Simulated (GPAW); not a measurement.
**BeTe: optical spectrum from first principles**

Aim: the dielectric function of BeTe, and the optical constants that follow from it. The cell comes from an older database entry, whose edges can differ from later determinations, mostly by under a per cent.

Calculated with GPAW 26.7.0; DFT, PBE, plane-wave PAW (GPAW data sets), scalar-relativistic, RPA, optical limit.

The database entry behind the starting cell differs from later determinations by our own check (an axis about 1.5 % short against later determinations), so it need not match the best structure at ambient conditions.

**1. Set-up**

The structure is cubic, space group F-43m (No. 216). The conventional cell has a = 5.540 Å, b = 5.540 Å, c = 5.540 Å, α = 90.00°, β = 90.00°, γ = 90.00°. Nearest to Te lie 4 Be at 2.40 Å. Be has 4 Te at 2.40 Å nearest. Farther neighbours and most contacts between anions are not listed.

Coordinates:

```xyz
2
Lattice="0.0000 2.7700 2.7700 2.7700 0.0000 2.7700 2.7700 2.7700 0.0000" Properties=species:S:1:pos:R:3 pbc="T T T"
Te    4.1550    4.1550    4.1550
Be    0.0000    0.0000    0.0000
```

**2. Bands for the response**

At the fixed density, many empty bands are solved on the mesh of the response, since the spectrum sums over them.

This step: DFT, PBE, plane-wave PAW (GPAW data sets), scalar-relativistic, bands at fixed density (GPAW 26.7.0).

nscf.py

```python
from ase.dft.bandgap import bandgap
from gpaw import GPAW, FermiDirac

calc = GPAW('gs.gpw').fixed_density(kpts={'size': (11, 11, 11), 'gamma': True}, nbands=43, convergence={'bands': 37},
                                    occupations=FermiDirac(0.001), txt='nscf.txt')
print('gap (eV)', bandgap(calc, output=None)[0])
print('direct gap (eV)', bandgap(calc, direct=True, output=None)[0])
print('top band over the Fermi level (eV)', min(calc.get_eigenvalues(kpt=k)[36] for k in range(len(calc.get_ibz_k_points()))) - calc.get_fermi_level())
calc.write('full.gpw', mode='all')
```

Run with:

```bash
> OMP_NUM_THREADS=1 python nscf.py
```

Numbers of over 12 decimals in the logs are rounded to 6 here.

Log:

```text
Diagonalizing LCAO Hamiltonian
Converting LCAO to pw mode
convergence criteria:
- Maximum integral of absolute [eigenst]ate change: 4e-08 eV^2 / valence electron
maximum number of iterations: 150

SCF iterations
|iter     |      energy | eigst |  dens |
|iter:   1||             | +4.02 |       |
|iter:   2||             | +2.70 |       |
|iter:   3||             | +1.68 |       |
|iter:   4||             | +0.67 |       |
|iter:   5||             | -0.25 |       |
|iter:   6||             | -1.09 |       |
|iter:   7||             | -1.88 |       |
|iter:   8||             | -2.56 |       |
|iter:   9||             | -3.31 |       |
|iter:  10||             | -3.94 |       |
|iter:  11||             | -4.59 |       |
|iter:  12||             | -5.05 |       |
|iter:  13||             | -5.46 |       |
|iter:  14||             | -5.79 |       |
|iter:  15||             | -6.18 |       |
|iter:  16||             | -6.57 |       |
|iter:  17||             | -6.90 |       |
|iter:  18||             | -7.25 |       |
|iter:  19||             | -7.59c|       |
SCF steps: 19
  __  _  _
 | _ |_)|_||  |
 |__||  | ||/\| - 26.7.0

Versions:
  Python: 3.12.14
  ASE:    3.29.0
  Numpy:  2.5.5
  Scipy:  1.18.1
  Libxc:  7.0.0

Input parameters:
  mode=PW(ecut=500.0),
  convergence={'bands': 37},
  gpts=array([21, 21, 21]),
  kpts=MonkhorstPack(size=(11, 11, 11), gamma=True),
  maxiter=150,
  nbands=43,
  occupations=Occupations(name='fermi-dirac', width=0.001, fixmagmom=False),
  parallel={},
  xc=XC(name='PBE')

--- standard output ---
gap (eV) 1.883276
direct gap (eV) 3.584822
top band over the Fermi level (eV) 38.284895
```

The job ended after 97 s (1 thread of Arm Neoverse V1, shared host; peak memory 0.18 GiB).

Numbers from this step:

```
gap on the k-mesh      : 1.883 eV
direct gap on the mesh : 3.585 eV
```

**3. Dielectric function, RPA**

Transitions between filled and empty bands, summed over the zone, give the optical response, so mesh, band count and broadening shape it.

The induced potential is part of this response.

This step: DFT, PBE, plane-wave PAW (GPAW data sets), scalar-relativistic, RPA, optical limit (GPAW 26.7.0).

df.py

```python
from gpaw.response.df import DielectricFunction

df = DielectricFunction('full.gpw', frequencies={'type': 'nonlinear', 'domega0': 0.03, 'omega2': 8},
                        ecut=50,
                        eta=0.15,
                        nbands=37,
                        txt='df.txt')
for direction in ['x']:
    df.get_dielectric_function(xc='RPA', direction=direction, filename=f'df_{direction}.csv')
```

Run with:

```bash
> OMP_NUM_THREADS=1 python df.py
```

Log:

```text
Using integrator: PointIntegrator
NonLinearFrequencyDescriptor(from 0.000 to 55.235 eV, 478 points)
Nonperiodic BCs:  [False False False]
Using integrator: PointIntegrator
NonLinearFrequencyDescriptor(from 0.000 to 55.235 eV, 478 points)
Nonperiodic BCs:  [False False False]

Calculating chi0 body with:
    Ground state adapter containing:
    Number of spins: 1
    Number of kpoints: 1331
    Number of irreducible kpoints: 56
    Number of completely occupied states: 4
    Number of partially occupied states: 4

    Linear response parametrization:
    q_c: [0.0, 0.0, 0.0]
    Number of frequency points: 478
    Planewave cutoff: 50.0
    Number of bands: 37
    Number of planewaves: 27
    Broadening (eta): 0.15

Integrating chi0 body.

Symmetries of q_c:
    Direct symmetries (Uq -> q): 24
    Indirect symmetries (TUq -> q): 24
In total 48 allowed symmetries.

56 groups of equivalent kpoints. 95.792637% reduction.

Integral kind: spectral function

Calculating chi0 optical extensions with:
    Ground state adapter containing:
    Number of spins: 1
    Number of kpoints: 1331
    Number of irreducible kpoints: 56
    Number of completely occupied states: 4
    Number of partially occupied states: 4

    Linear response parametrization:
    Number of frequency points: 478
    Planewave cutoff: 50.0
    Number of bands: 37
    Number of planewaves: 27
    Broadening (eta): 0.15
Integrating chi0 head and wings.

Symmetries of q_c:
    Direct symmetries (Uq -> q): 24
    Indirect symmetries (TUq -> q): 24
In total 48 allowed symmetries.

56 groups of equivalent kpoints. 95.792637% reduction.

Integral kind: spectral function wings
```

Wall time 6.4 s (1 thread); peak memory 0.19 GiB.

Read-outs, printed or worked out from the files:

* electronic dielectric constant ε∞, mean over x, y and z (by symmetry where fewer were run): 7.038
* main peak of Im epsilon, first axis: 5.071 eV

The Im ε, E ∥ x has structure finer than the step of the table below, so its rows give means over 0.25 eV, whole bins alone (the curve runs from 0 to 14.0 eV). Peaks (eV: height): 5.077: 21.4, 5.867: 17.5.

Values under the direct gap are tails of Lorentzian lines. Im ε, E ∥ x against photon energy; means over each step:

photon energy (eV), Im ε, E ∥ x and a bar:
```
     0.25        0.0 
     0.50        0.0 
     0.75        0.0 
     1.00        0.1 
     1.25        0.1 
     1.50        0.1 
     1.75        0.1 
     2.00        0.2 
     2.25        0.2 
     2.50        0.3 
     2.75        0.4 #
     3.00        0.5 #
     3.25        0.8 #
     3.50        1.5 ##
     3.75        3.4 #####
     4.00        6.0 #########
     4.25        8.1 ############
     4.50        9.7 ###############
     4.75       13.7 #####################
     5.00       19.7 ##############################
     5.25       17.2 ##########################
     5.50       13.5 ####################
     5.75       15.7 ########################
     6.00       15.6 ########################
     6.25       11.7 ##################
     6.50        9.1 ##############
     6.75        6.4 ##########
     7.00        4.5 #######
     7.25        4.0 ######
     7.50        4.0 ######
     7.75        5.2 ########
     8.00        4.7 #######
     8.25        4.1 ######
     8.50        3.6 #####
     8.75        2.5 ####
     9.00        2.1 ###
     9.25        1.8 ###
     9.50        1.8 ###
     9.75        2.0 ###
    10.00        2.1 ###
    10.25        1.7 ###
    10.50        1.6 ##
    10.75        1.6 ##
    11.00        1.4 ##
    11.25        1.4 ##
    11.50        1.2 ##
    11.75        1.1 ##
    12.00        1.0 #
    12.25        0.9 #
    12.50        0.8 #
    12.75        0.8 #
    13.00        0.8 #
    13.25        0.8 #
    13.50        0.8 #
    13.75        0.7 #
```

Re ε, E ∥ x against photon energy:

```csv
photon energy (eV),"Re ε, E ∥ x"
0.0,7.04
0.5,7.09
1.0,7.25
1.5,7.54
2.0,8.01
2.5,8.75
3.0,10.00
3.5,12.5
4.0,14.2
4.5,13.8
5.0,10.3
5.5,1.34
6.0,-4.01
6.5,-5.95
7.0,-4.45
7.5,-1.90
8.0,-3.32
8.5,-3.50
9.0,-2.65
9.5,-1.68
10.0,-1.70
10.5,-1.25
11.0,-1.26
11.5,-1.17
12.0,-0.954
12.5,-0.725
13.0,-0.554
13.5,-0.511
```

The Im ε, E ∥ x has structure finer than the step of the table below, so its rows give means over 0.5 eV, whole bins alone (the curve runs from 0 to 14.0 eV). Peaks (eV: height): without local fields 5.03: 26.1, 5.82: 20.5; with local fields 5.08: 21.4, 5.87: 17.5.

Values under the direct gap are tails of Lorentzian lines. The Im ε, E ∥ x by photon energy; means over each step:

```csv
photon energy (eV),without local fields,with local fields
0.5,0.0376,0.0313
1.0,0.0803,0.0666
1.5,0.135,0.112
2.0,0.215,0.177
2.5,0.352,0.288
3.0,0.662,0.535
3.5,2.13,1.69
4.0,7.51,5.94
4.5,13.1,10.0
5.0,22.8,18.3
5.5,17.1,14.3
6.0,16.3,15.1
6.5,8.79,9.09
7.0,4.79,4.69
7.5,4.82,4.21
8.0,4.64,4.74
8.5,3.13,3.52
9.0,1.97,2.09
9.5,1.88,1.86
10.0,1.89,2.00
10.5,1.53,1.59
11.0,1.33,1.42
11.5,1.10,1.22
12.0,0.907,0.999
12.5,0.780,0.818
13.0,0.764,0.795
13.5,0.753,0.814
```

Table of refractive index n and extinction k by photon energy:

```csv
photon energy (eV),n,k
0.0,2.65,0
0.5,2.66,0.00584
1.0,2.69,0.0123
1.5,2.75,0.0202
2.0,2.83,0.0310
2.5,2.96,0.0479
3.0,3.16,0.0814
3.5,3.54,0.212
4.0,3.86,0.803
4.5,3.91,1.22
5.0,4.07,2.50
5.5,2.69,2.43
6.0,2.47,3.18
6.5,1.58,2.91
7.0,0.968,2.32
7.5,1.10,1.76
8.0,1.10,2.13
8.5,0.871,2.06
9.0,0.602,1.74
9.5,0.635,1.44
10.0,0.703,1.48
10.5,0.606,1.27
11.0,0.533,1.24
11.5,0.501,1.19
12.0,0.462,1.08
12.5,0.412,0.946
13.0,0.457,0.874
13.5,0.497,0.871
```

Values under the direct gap are tails of Lorentzian lines. Table of loss function −Im 1/ε at q → 0, E ∥ x by energy loss; read off at these points:

```csv
energy loss (eV),"loss function −Im 1/ε at q → 0, E ∥ x"
0.00,0
0.50,6.2e-4
1.00,0.00126
1.50,0.00195
2.00,0.00273
2.50,0.00370
3.00,0.00514
3.50,0.00948
4.00,0.0257
4.50,0.0340
5.00,0.0391
5.50,0.0754
6.00,0.0597
6.50,0.0767
7.00,0.112
7.50,0.208
8.00,0.142
8.50,0.143
9.00,0.183
9.50,0.296
10.00,0.287
10.50,0.390
11.00,0.396
11.50,0.426
12.00,0.523
12.50,0.688
13.00,0.845
13.34,0.921
13.50,0.856
```

At chosen wavelengths:

```csv
wavelength (nm),n,k,R (%),1/α
1064,2.71,0.015,21.2,5.8 µm
800,2.75,0.021,21.8,3.0 µm
633,2.82,0.030,22.7,1.7 µm
450,3.05,0.062,25.6,582 nm
365,3.44,0.160,30.3,182 nm
248,4.07,2.494,49.0,7.9 nm
193,1.66,2.942,57.8,5.2 nm
```

Below the direct gap, k and the depth come from the tails of the Lorentzian lines, not from transitions.

Rows near the edge hang on the gap, which this functional as a rule makes too small, and phonon-assisted absorption is left out.

**4. Outcome**

| Quantity | Value |
| --- | --- |
| electronic dielectric constant ε∞, mean over x, y and z (by symmetry where fewer were run) (RPA) | 7.04 |
| main peak of Im epsilon, first axis | 5.07 eV |

What this shows: At this level (PBE, RPA) BeTe has ε∞ = 7.04 and n = 2.68 at 1550 nm, and Im ε peaks at 5.1 eV. On the mesh the gap is 1.88 eV and the least direct gap 3.58 eV, so on this mesh the band edges lie at different points. Local fields change the static value along x from 7.92 to 7.04 (-11 %). Distinct maxima of Im ε, read by a parabola through the highest points, lie at 5.07 eV (21), 5.87 eV (17) and 7.83 eV (5.7). Excitons and phonon-assisted transitions are missing; PBE gaps are as a rule too small, which pulls the onset down and ε∞ up. Spin-orbit coupling is left out although heavy atoms are present. The sum runs over mesh points, so small or evenly spaced maxima can still be ripples of the mesh.

[Machine, clock and banner lines and Python warnings are left out of the logs.]

[Logs are printed without paths, hosts, clocks, repeated set-up lines and the standing remarks that a program may print on its own settings, such as how far it seeks lower states.]

[Hosts, paths, dates, database ids (printed as entryN), source tags and the programs' standing remarks are cut or masked in the printed files.]
